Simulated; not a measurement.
# Do the potentials matter for GW? Zn3SbN3 (Cm) at Γ

How far do the atomic datasets move the G0W0 levels of Zn3SbN3 (Cm)?

Calculated with an electronic-structure code; G0W0 on PBE, plane waves, several kinds of atomic data.

This is a report of a sequence of runs, with most program output left out.

**1. Starting point**

It takes space group Cm (No. 8, monoclinic). The conventional cell has a = 6.788 Å, b = 6.566 Å, c = 5.577 Å, α = 90.00°, β = 125.21°, γ = 90.00°. Nearest to Zn lie 3 N at 1.95 to 1.96 Å. Nearest to Zn lie 3 N at 1.97 to 2.00 Å. Sb has 3 N at 2.04 to 2.06 Å nearest. Nearest to N lie 3 Zn at 1.96 to 2.00 Å and 1 Sb at 2.06 Å. Nearest to N lie 3 Zn at 1.95 to 1.97 Å and 1 Sb at 2.04 Å. Farther neighbours and most contacts between anions are not listed.

Coordinates:

```cif
data_structure
_symmetry_space_group_name_H-M 'Cm'
_symmetry_Int_Tables_number 8
_cell_length_a 6.7878
_cell_length_b 6.5665
_cell_length_c 5.5766
_cell_angle_alpha 90.000
_cell_angle_beta 125.213
_cell_angle_gamma 90.000
_cell_volume 203.08
loop_
_atom_site_label
_atom_site_type_symbol
_atom_site_symmetry_multiplicity
_atom_site_Wyckoff_symbol
_atom_site_fract_x
_atom_site_fract_y
_atom_site_fract_z
_atom_site_occupancy
Zn1 Zn 2 a 0.85734 0.50000 0.88192 1
Zn2 Zn 4 b 0.96456 0.27942 0.48017 1
Sb1 Sb 2 a 0.43949 0.50000 0.99759 1
N1 N 4 b 0.82345 0.76551 0.70012 1
N2 N 2 a 0.80128 0.50000 0.18781 1
```

The cell and positions are those that the Materials Project relaxed with its own functionals (PBE, PBE+U or r2SCAN), kept fixed. Spin-orbit coupling is left out unless a step names it.

**2. PAW set soft_1 data**

Now the one-shot GW correction: screening in the RPA, then the self-energy of the levels asked for. This step takes PAW set soft_1 files.

This step: G0W0 on PBE, plane waves, PAW; PAW set soft_1.

Input file input.yaml:

```yaml
crystal:
  lattice:
    - [3.3938895471, -3.283248115, 0.0]
    - [3.3938895471, 3.283248115, 0.0]
    - [-3.2155964401, 0.0, 4.5561292986]
  atoms:
    - { symbol: Zn, position: [0.64265811, 0.64265811, 0.11808447] }
    - { symbol: Zn, position: [0.75601403, 0.31486041, 0.51982585] }
    - { symbol: Zn, position: [0.31486041, 0.75601403, 0.51982585] }
    - { symbol: Sb, position: [0.06050886, 0.06050886, 0.00241463] }
    - { symbol: "N", position: [0.41103526, 0.94206134, 0.29988336] }
    - { symbol: "N", position: [0.94206134, 0.41103526, 0.29988336] }
    - { symbol: "N", position: [0.698722, 0.698722, 0.81219049] }
kpoints:
  mp_grid: { grid: [2, 2, 2] }
hamiltonian:
  xc: pbe
  pseudopotentials: { kind: paw, paw: { folder: soft_1 } }
scf:
  occupations: { method: fixed }
gw:
  n_empty_bands: 423
  ecut_chi: 150.0
  qp_bands: [v6, c3]
  qp_kpoints: [[0, 0, 0]]
  screening: { model: contour_deformation }
```

Started as:

```sh
$ dft run input.yaml --threads 2 --pin off --max-ram 92160MiB --backend cuda --events-out ev --progress --plain --runs-dir out --devices 1 --max-vram 13GiB
```

Run time: 11 s. Hardware: 1 × NVIDIA H100 80GB HBM3 (shared by 6 runs) with 2 threads of AMD EPYC 7R13 (Zen 3), shared host; peak memory 1.2 GiB; 9.7 s of CPU time.

Numbers from this step:

```
bands summed                                 : 456
RPA ε∞ on this mesh (eigenvalues)            : 6.487, 7.494, 8.118
plane waves in the screening matrix          : 427
q-points in the mesh                         : 8
least direct G0W0 gap on the computed points : 3.708 eV
```

**3. Hard PAW data**

This step: G0W0 on PBE, plane waves, PAW.

input.yaml, as its differences from that of step 2:

```diff
@@ -17,3 +17,3 @@
   xc: pbe
-  pseudopotentials: { kind: paw, paw: { folder: soft_1 } }
+  pseudopotentials: { kind: paw, source: dft }
 scf:
```

It took 17 s on 1 × NVIDIA H100 80GB HBM3 (shared by 6 runs) with 2 threads; peak memory 1.5 GiB; 18 s of CPU time.

Numbers from this step:

```yaml
bands_summed: 471
rpa_eps_infinity_on_this_mesh_eigenvalues: 6.478, 7.475, 8.094
plane_waves_in_the_screening_matrix: 427
q_points_in_the_mesh: 8
least_direct_g0w0_gap_on_the_computed_points: 3.699 eV
```

**4. Norm-conserving data**

This step: G0W0 on PBE, plane waves, norm-conserving pseudopotentials.

input.yaml, as its differences from that of step 3:

```diff
@@ -17,3 +17,3 @@
   xc: pbe
-  pseudopotentials: { kind: paw, source: dft }
+  pseudopotentials: { kind: nc }
 scf:
```

Elapsed: 17 s, on 1 × NVIDIA H100 80GB HBM3 (shared by 6 runs) with 2 threads; peak memory 1.7 GiB; 14 s of CPU time.

Numbers from this step:

```yaml
bands_summed: 468
rpa_eps_infinity_on_this_mesh_eigenvalues: 6.468, 7.440, 8.072
plane_waves_in_the_screening_matrix: 427
least_direct_g0w0_gap_on_the_computed_points: 3.702 eV
```

**5. All-electron data**

This step: G0W0 on PBE, plane waves, all-electron datasets made for the crystal.

input.yaml, as its differences from that of step 4:

```diff
@@ -17,3 +17,3 @@
   xc: pbe
-  pseudopotentials: { kind: nc }
+  pseudopotentials: { kind: all_electron }
 scf:
```

Wall time 32 s (1 × NVIDIA H100 80GB HBM3 (shared by 6 runs) with 2 threads); peak memory 4.1 GiB; 46 s of CPU time.

This step gave:

* bands summed: 504
* RPA ε∞ on this mesh (eigenvalues): 6.476, 7.469, 8.088
* plane waves in the screening matrix: 427
* least direct G0W0 gap on the computed points: 3.698 eV

**6. The levels at Γ**

PBE levels at Γ, in eV from the top filled level at Γ, which need not be the valence top:

```tsv
band	PAW set soft_1	hard PAW	norm-conserving	all-electron
v6	-2.763	-2.759	-2.750	-2.758
v5	-2.678	-2.674	-2.666	-2.672
v4	-2.044	-2.040	-2.035	-2.040
v3	-0.697	-0.694	-0.690	-0.693
v2	-0.335	-0.335	-0.334	-0.335
v1	0.000	0.000	0.000	0.000
c1	2.883	2.888	2.897	2.890
c2	3.817	3.823	3.837	3.823
c3	4.604	4.613	4.623	4.614
```

G0W0 levels at Γ, in eV from the top filled level at Γ, which need not be the valence top:

```tsv
band	PAW set soft_1	hard PAW	norm-conserving	all-electron
v6	-2.848	-2.842	-2.824	-2.840
v5	-2.773	-2.774	-2.770	-2.777
v4	-1.983	-1.998	-1.999	-2.002
v3	-0.702	-0.706	-0.704	-0.707
v2	-0.330	-0.334	-0.333	-0.334
v1	0.000	0.000	0.000	0.000
c1	3.708	3.699	3.702	3.698
c2	4.730	4.715	4.733	4.714
c3	5.617	5.599	5.607	5.596
```

Times are wall times on 1 × NVIDIA H100 80GB HBM3 (shared by 6 runs) with 2 threads of AMD EPYC 7R13 (Zen 3), shared host, good to a factor of about two.

```tsv
data	cutoff (eV)	plane waves	electrons	time	host memory (GiB)
PAW set soft_1	420	1987	66.0	11 s	1.2
hard PAW	870	5915	96.0	17 s	1.5
norm-conserving	1240	10071	90.0	17 s	1.7
all-electron	2805	34301	162.0	32 s	4.1
```

**7. What came out**

```
PAW set soft_1  : direct gap at Γ 3.71 eV (start 2.88 eV)
hard PAW        : direct gap at Γ 3.70 eV (start 2.89 eV)
norm-conserving : direct gap at Γ 3.70 eV (start 2.90 eV)
all-electron    : direct gap at Γ 3.70 eV (start 2.89 eV)
settings        : 2×2×2 mesh, 423 empty bands, screening to 150 eV
```

In words: Against the all-electron run, the direct G0W0 gap at Γ differs by +0.01 eV (PAW set soft_1), +0.001 eV (hard PAW) and +0.004 eV (norm-conserving), and the starting gap by −0.01, −0.002 and +0.01 eV. The largest difference in any level is +0.02 eV, for c3 on PAW set soft_1 data. All runs share mesh, empty bands and screening cutoff, which are modest; harder data converge more slowly in bands, so part of the differences is basis error. A d shell, filled or nearly so, lies near the gap. One-shot GW converges very slowly in bands there, not always from below, and on a semilocal start the gap tends to come out low; starts rich in exact exchange can overshoot instead. The many-body steps are scalar-relativistic: spin-orbit coupling is not in them.

[Paths, hosts, dates, memory and timing lines, banners, echoed tables and standing remarks are left out of the program output.]

[Logs are printed without paths, hosts, clocks, repeated set-up lines and the standing remarks that a program may print on its own settings, such as how far it seeks lower states.]

[Runs of the session that timed out or met a known fault of the program may be left out.]

[Cells called generated may have been cut or substituted from an entry of the Crystallography Open Database or the Materials Project.]

[Hosts, paths, dates, database ids (printed as entryN), source tags and the programs' standing remarks are cut or masked in the printed files.]
